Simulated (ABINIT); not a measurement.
# RbBr (Pm-3m): G0W0 in ABINIT against the bands in the self-energy

How does the gap of RbBr (Pm-3m) converge in the bands in the self-energy?

Main program and level: ABINIT 10.8.3; LDA and many-body steps on it, plane waves.

### 1. The starting structure

Symmetry: Pm-3m, No. 221, cubic system. The conventional cell has a = 4.126 Å, b = 4.126 Å, c = 4.126 Å, α = 90.00°, β = 90.00°, γ = 90.00°. Nearest to Rb lie 8 Br at 3.57 Å. Br has 8 Rb at 3.57 Å nearest. Farther neighbours and most contacts between anions are not listed.

The cell and positions are those that the Materials Project relaxed with its own functionals (PBE, PBE+U or r2SCAN), kept fixed. This is not the form that RbBr usually takes at ambient conditions.

### 2. Screening, 4×4×4 mesh, 122 bands, screening to 176.9 eV

This step: ABINIT 10.8.3; RPA screening on LDA, plane waves, norm-conserving pseudopotentials.

The RPA dielectric matrix is built and inverted for each q.

File run.abi:

```
acell 3*1.0 Angstrom
rprim 
  4.126077300000 0.000000000000 0.000000000000
  0.000000000000 4.126077300000 0.000000000000
  0.000000000000 0.000000000000 4.126077300000
ntypat 2
znucl 37 35
natom 2
typat 1 2
xred 
  0.000000000000 0.000000000000 0.000000000000
  0.500000000000 0.500000000000 0.500000000000
pp_dirpath "pseudos"
pseudos "Rb.upf, Br.upf"
ecut 18
ngkpt 4 4 4
nshiftk 1
shiftk 0 0 0
kptopt 1
chksymbreak 0
istwfk *1
occopt 1
irdwfk 1
optdriver 3
nband 122
ecuteps 6.5
inclvkb 2
awtr 1
symchi 1
indata_prefix "in"
outdata_prefix "out"
tmpdata_prefix "tmp"
```

Launch:

```sh
> OMP_NUM_THREADS=1 mpirun -n 4 abinit run.abi > log
```

Output:

```text
.Version 10.8.3 of ABINIT. v10.8.2 released Aug 2026.

 Symmetries : space group Pm -3 m (#221); Bravais cP (primitive cubic)
[... echo of the input left out ...]
== DATASET  1 ==================================================================
-   mpi_nproc: 4, omp_nthreads: 1 (-1 if OMP is not activated)

--- !DatasetInfo
iteration_state: {dtset: 1, }
dimensions: {natom: 2, nkpt: 10, mband: 122, nsppol: 1, nspinor: 1, nspden: 1, mpw: 1750, }
cutoff_energies: {ecut:  18.0, pawecutdg:  -1.0, }
electrons: {nelect:   1.60000000E+01, charge:   0.00000000E+00, occopt:   1.00000000E+00, tsmear:   1.00000000E-02, }

 SCREENING: Calculation of the susceptibility and dielectric matrices

 Based on a program developped by R.W. Godby, V. Olevano, G. Onida, and L. Reining.
 Incorporated in ABINIT by V. Olevano, G.-M. Rignanese, and M. Torrent.
.Using double precision arithmetic ; gwpc =  8

[... cell and pseudopotentials left out ...]
--------------------------------------------------------------------------------

 ==== K-mesh for the wavefunctions ====
 Number of points in the irreducible wedge :    10
[... list of points left out ...]
 Together with 48 symmetry operations and time-reversal symmetry
 yields    64 points in the full Brillouin Zone.

 ==== Q-mesh for the screening function ====
 Number of points in the irreducible wedge :    10
[... list of points left out ...]
 Together with 48 symmetry operations and time-reversal symmetry
 yields    64 points in the full Brillouin Zone.

 setmesh: FFT mesh size selected  =    24x   24x   24
          total number of points  =        13824

 vcoul_init : cutoff-mode = AUXILIARY_FUNCTION
 q-points for optical limit:   1
     1)      0.000010    0.000020    0.000030

- screening: taking advantage of time-reversal symmetry
- Maximum band index for partially occupied states nbvw = 8
- Remaining bands to be divided among processors   nbcw = 114
- Number of bands treated by each node ~28

 Number of electrons calculated from density =   16.0000; Expected =   16.0000
 average of density, n =  0.033753
 r_s =    1.9196
 omega_plasma =   17.7219 [eV]

 calculating chi0 at frequencies [eV] :
  1    0.000000E+00    0.000000E+00
  2    0.000000E+00    1.772194E+01

--------------------------------------------------------------------------------
  q-point number  1        q = ( 0.000000, 0.000000, 0.000000) [r.l.u.]
--------------------------------------------------------------------------------
[... chi0 elements left out ...]
 For q-point:  0.000010 0.000020 0.000030
  dielectric constant =   2.8692
  dielectric constant without local fields =   3.4053

  Average fulfillment of the sum rule on Im[epsilon] for q-point    1 :     86.08  [%]
[... wings left out ...]
  q-point number  2        q = ( 0.250000, 0.000000, 0.000000) [r.l.u.]
--------------------------------------------------------------------------------
[... chi0 elements left out ...]
  Average fulfillment of the sum rule on Im[epsilon] for q-point    2 :     94.22  [%]

 [... 8 further q-points ...]
```

Wall time 35 s (4 MPI ranks of Arm Neoverse V2, shared host); peak memory 0.66 GiB.

Numbers from this step:

| Quantity | Value |
| --- | --- |
| ε∞ with local fields, on this mesh, along the program's q direction | 2.869 |
| the same without local fields | 3.405 |
| plasma frequency | 17.72 eV |
| plane waves in the screening matrix | 389 |

Local fields lower ε∞ by 16 %. On a Γ-centred mesh this coarse the value itself is usually too large, while a short band sum pulls it down.

### 3. 16 bands

This step: G0W0 on LDA, plane waves, norm-conserving pseudopotentials.

run.abi, as its differences from that of step 2:

```diff
@@ -23,8 +23,17 @@
 irdwfk 1
-optdriver 3
-nband 122
+optdriver 4
+nband 16
+gwcalctyp 0
+ecutsigx 18
+symsigma 1
+nkptgw 2
+kptgw 
+  0.5000000000 0.5000000000 0.0000000000
+  0.0000000000 0.0000000000 0.0000000000
+bdgw 
+  6 10
+  6 11
 ecuteps 6.5
-inclvkb 2
-awtr 1
-symchi 1
+irdscr 1
+ppmodel 1
 indata_prefix "in"
```

Output:

```text
.Version 10.8.3 of ABINIT. v10.8.2 released Aug 2026.

 Symmetries : space group Pm -3 m (#221); Bravais cP (primitive cubic)
[... echo of the input left out ...]
== DATASET  1 ==================================================================
-   mpi_nproc: 4, omp_nthreads: 1 (-1 if OMP is not activated)

--- !DatasetInfo
iteration_state: {dtset: 1, }
dimensions: {natom: 2, nkpt: 10, mband: 16, nsppol: 1, nspinor: 1, nspden: 1, mpw: 1750, }
cutoff_energies: {ecut:  18.0, pawecutdg:  -1.0, }
electrons: {nelect:   1.60000000E+01, charge:   0.00000000E+00, occopt:   1.00000000E+00, tsmear:   1.00000000E-02, }

 SIGMA: Calculation of the GW corrections

 Based on a program developped by R.W. Godby, V. Olevano, G. Onida, and L. Reining.
 Incorporated in ABINIT by V. Olevano, G.-M. Rignanese, and M. Torrent.
.Using double precision arithmetic ; gwpc =  8

[... cell and pseudopotentials left out ...]
--------------------------------------------------------------------------------

 ==== K-mesh for the wavefunctions ====
 Number of points in the irreducible wedge :    10
[... list of points left out ...]
 Together with 48 symmetry operations and time-reversal symmetry
 yields    64 points in the full Brillouin Zone.

 ==== Q-mesh for screening function ====
 Number of points in the irreducible wedge :    10
[... list of points left out ...]
 Together with 48 symmetry operations and time-reversal symmetry
 yields    64 points in the full Brillouin Zone.

 vcoul_init : cutoff-mode = AUXILIARY_FUNCTION
 q-points for optical limit:   1
     1)      0.000010    0.000020    0.000030
 setmesh: FFT mesh size selected  =    30x   30x   30
          total number of points  =        27000

 Number of electrons calculated from density =   16.0000; Expected =   16.0000
 average of density, n =  0.033753
 r_s =    1.9196
 omega_plasma =   17.7219 [eV]

 === KS Band Gaps ===
  >>>> For spin  1
   Minimum direct gap =   3.8318 [eV], located at k-point      :   0.0000  0.0000  0.0000
   Fundamental gap    =   3.6730 [eV], Top of valence bands at :   0.5000  0.5000  0.0000
                                       Bottom of conduction at :   0.0000  0.0000  0.0000
 SIGMA fundamental parameters:
 PLASMON POLE MODEL  1
 number of plane-waves for SigmaX                 1743
 number of plane-waves for SigmaC and W            389
 number of plane-waves for wavefunctions          1743
 number of bands                                    16
 number of independent spin polarizations            1
 number of spinorial components                      1
 number of k-points in IBZ                          10
 number of q-points in IBZ                          10
 number of symmetry operations                      48
 number of k-points in BZ                           64
 number of q-points in BZ                           64
 number of frequencies for dSigma/dE                 9
 frequency step for dSigma/dE [eV]                0.25
 number of omega for Sigma on real axis              0
 max omega for Sigma on real axis  [eV]           0.00
 zcut for avoiding poles [eV]                     0.10

 EPSILON^-1 parameters (SCR file):
 dimension of the eps^-1 matrix on file            389
 dimension of the eps^-1 matrix used               389
 number of plane-waves for wavefunctions          1743
 number of bands                                   122
 number of q-points in IBZ                          10
 number of frequencies                               2
 number of real frequencies                          1
 number of imag frequencies                          1

 matrix elements of self-energy operator (all in [eV])

 Perturbative Calculation

--- !SelfEnergy_ee
iteration_state: {dtset: 1, }
kpoint     : [   0.500,    0.500,    0.000, ]
spin       : 1
KS_gap     :    4.993
QP_gap     :    7.370
Delta_QP_KS:    2.376
data: !SigmaeeData |
     Band     E0 <VxcDFT>   SigX SigC(E0)      Z dSigC/dE  Sig(E)    E-E0       E
        6  -1.140 -12.018 -16.113   3.414   0.817  -0.224 -12.575  -0.557  -1.697
        7  -1.140 -12.018 -16.113   3.414   0.817  -0.224 -12.575  -0.557  -1.697
        8  -0.062 -12.756 -16.559   3.455   0.823  -0.215 -13.042  -0.286  -0.348
        9   4.931  -7.756  -3.282  -2.082   0.874  -0.144  -5.665   2.091   7.022
       10   5.895  -8.394  -3.752  -1.954   0.874  -0.144  -6.044   2.350   8.245

--- !SelfEnergy_ee
iteration_state: {dtset: 1, }
kpoint     : [   0.000,    0.000,    0.000, ]
spin       : 1
KS_gap     :    3.832
QP_gap     :    6.013
Delta_QP_KS:    2.181
data: !SigmaeeData |
     Band     E0 <VxcDFT>   SigX SigC(E0)      Z dSigC/dE  Sig(E)    E-E0       E
        6  -0.221 -12.661 -16.491   3.445   0.823  -0.215 -12.978  -0.316  -0.537
        7  -0.221 -12.661 -16.491   3.445   0.823  -0.215 -12.978  -0.316  -0.537
        8  -0.221 -12.661 -16.491   3.445   0.823  -0.215 -12.978  -0.316  -0.537
        9   3.611  -7.954  -3.630  -2.180   0.870  -0.150  -6.089   1.865   5.476
       10   5.256  -7.801  -3.306  -2.049   0.874  -0.145  -5.664   2.136   7.393
       11   5.256  -7.801  -3.306  -2.049   0.874  -0.145  -5.664   2.136   7.393

== END DATASET(S) ==============================================================
================================================================================

 -outvars: echo values of variables after computation  --------
           etotal      0.0000000000E+00
            nband          16
             nkpt          10
          spgroup         221
 [... the other variables as echoed above ...]

 Calculation completed.
```

Elapsed: 5.7 s, on 4 MPI ranks; peak memory 0.72 GiB; 22 s of CPU time.

Numbers from this step:

```
G0W0 gap on the points computed              : 5.824 eV
starting gap on the mesh                     : 3.673 eV
k of the valence top                         : 0.5, 0.5, 0
k of the conduction bottom                   : 0, 0, 0
Z at the valence top                         : 0.823
Z at the conduction bottom                   : 0.87
least direct G0W0 gap on the computed points : 6.013 eV
```

### 4. 18 bands

run.abi, as its differences from that of step 3:

```diff
@@ -24,3 +24,3 @@
 optdriver 4
-nband 16
+nband 18
 gwcalctyp 0
```

Output:

```text
.Version 10.8.3 of ABINIT. v10.8.2 released Aug 2026.

 Symmetries : space group Pm -3 m (#221); Bravais cP (primitive cubic)
[... echo of the input left out ...]
== DATASET  1 ==================================================================
-   mpi_nproc: 4, omp_nthreads: 1 (-1 if OMP is not activated)

--- !DatasetInfo
iteration_state: {dtset: 1, }
dimensions: {natom: 2, nkpt: 10, mband: 18, nsppol: 1, nspinor: 1, nspden: 1, mpw: 1750, }
cutoff_energies: {ecut:  18.0, pawecutdg:  -1.0, }
electrons: {nelect:   1.60000000E+01, charge:   0.00000000E+00, occopt:   1.00000000E+00, tsmear:   1.00000000E-02, }

 SIGMA: Calculation of the GW corrections

 Based on a program developped by R.W. Godby, V. Olevano, G. Onida, and L. Reining.
 Incorporated in ABINIT by V. Olevano, G.-M. Rignanese, and M. Torrent.
.Using double precision arithmetic ; gwpc =  8

[... cell and pseudopotentials left out ...]
--------------------------------------------------------------------------------

 ==== K-mesh for the wavefunctions ====
 Number of points in the irreducible wedge :    10
[... list of points left out ...]
 Together with 48 symmetry operations and time-reversal symmetry
 yields    64 points in the full Brillouin Zone.

 ==== Q-mesh for screening function ====
 Number of points in the irreducible wedge :    10
[... list of points left out ...]
 Together with 48 symmetry operations and time-reversal symmetry
 yields    64 points in the full Brillouin Zone.

 vcoul_init : cutoff-mode = AUXILIARY_FUNCTION
 q-points for optical limit:   1
     1)      0.000010    0.000020    0.000030
 setmesh: FFT mesh size selected  =    30x   30x   30
          total number of points  =        27000

 Number of electrons calculated from density =   16.0000; Expected =   16.0000
[...]
number of omega for Sigma on real axis              0
 max omega for Sigma on real axis  [eV]           0.00
 zcut for avoiding poles [eV]                     0.10

 EPSILON^-1 parameters (SCR file):
 dimension of the eps^-1 matrix on file            389
 dimension of the eps^-1 matrix used               389
 number of plane-waves for wavefunctions          1743
 number of bands                                   122
 number of q-points in IBZ                          10
 number of frequencies                               2
 number of real frequencies                          1
 number of imag frequencies                          1

 matrix elements of self-energy operator (all in [eV])

 Perturbative Calculation

--- !SelfEnergy_ee
iteration_state: {dtset: 1, }
kpoint     : [   0.500,    0.500,    0.000, ]
spin       : 1
KS_gap     :    4.993
QP_gap     :    7.323
Delta_QP_KS:    2.330
data: !SigmaeeData |
     Band     E0 <VxcDFT>   SigX SigC(E0)      Z dSigC/dE  Sig(E)    E-E0       E
        6  -1.140 -12.018 -16.113   3.258   0.814  -0.228 -12.700  -0.681  -1.821
        7  -1.140 -12.018 -16.113   3.258   0.814  -0.228 -12.700  -0.681  -1.821
        8  -0.062 -12.756 -16.559   3.324   0.821  -0.218 -13.149  -0.393  -0.455
[...]
--- !SelfEnergy_ee
iteration_state: {dtset: 1, }
kpoint     : [   0.000,    0.000,    0.000, ]
spin       : 1
KS_gap     :    3.832
QP_gap     :    6.009
Delta_QP_KS:    2.178
data: !SigmaeeData |
     Band     E0 <VxcDFT>   SigX SigC(E0)      Z dSigC/dE  Sig(E)    E-E0       E
[...]
10   5.256  -7.801  -3.306  -2.174   0.870  -0.149  -5.781   2.019   7.276
       11   5.256  -7.801  -3.306  -2.174   0.870  -0.149  -5.781   2.019   7.276

== END DATASET(S) ==============================================================
================================================================================

 -outvars: echo values of variables after computation  --------
           etotal      0.0000000000E+00
            nband          18
             nkpt          10
          spgroup         221
 [... the other variables as echoed above ...]

 Calculation completed.
```

Wall time 6.5 s (4 MPI ranks); peak memory 0.72 GiB.

Numbers from this step:

```
G0W0 gap on the points computed              : 5.808 eV
starting gap on the mesh                     : 3.673 eV
k of the valence top                         : 0.5, 0.5, 0
k of the conduction bottom                   : 0, 0, 0
Z at the valence top                         : 0.821
Z at the conduction bottom                   : 0.867
least direct G0W0 gap on the computed points : 6.01 eV
```

(Part 1 of 2 ends here.)

[Paths, hosts, dates, memory and timing lines, banners, echoed tables and standing remarks are left out of the program output.]

[Logs are printed without paths, hosts, clocks, repeated set-up lines and the standing remarks that a program may print on its own settings, such as how far it seeks lower states.]

[Runs of the session that timed out or met a known fault of the program may be left out.]

[Hosts, paths, dates, database ids (printed as entryN), source tags and the programs' standing remarks are cut or masked in the printed files.]

[G0W0 gaps are taken among the corrected bands and points alone; a level outside them can change the order at an edge.]

[Where the unnamed code stands beside ABINIT at settings called matched, ABINIT's density can come from a denser mesh and the files from another edition; pairs whose starting gaps differed by over 0.03 eV were left out, so agreement reads better than it is.]
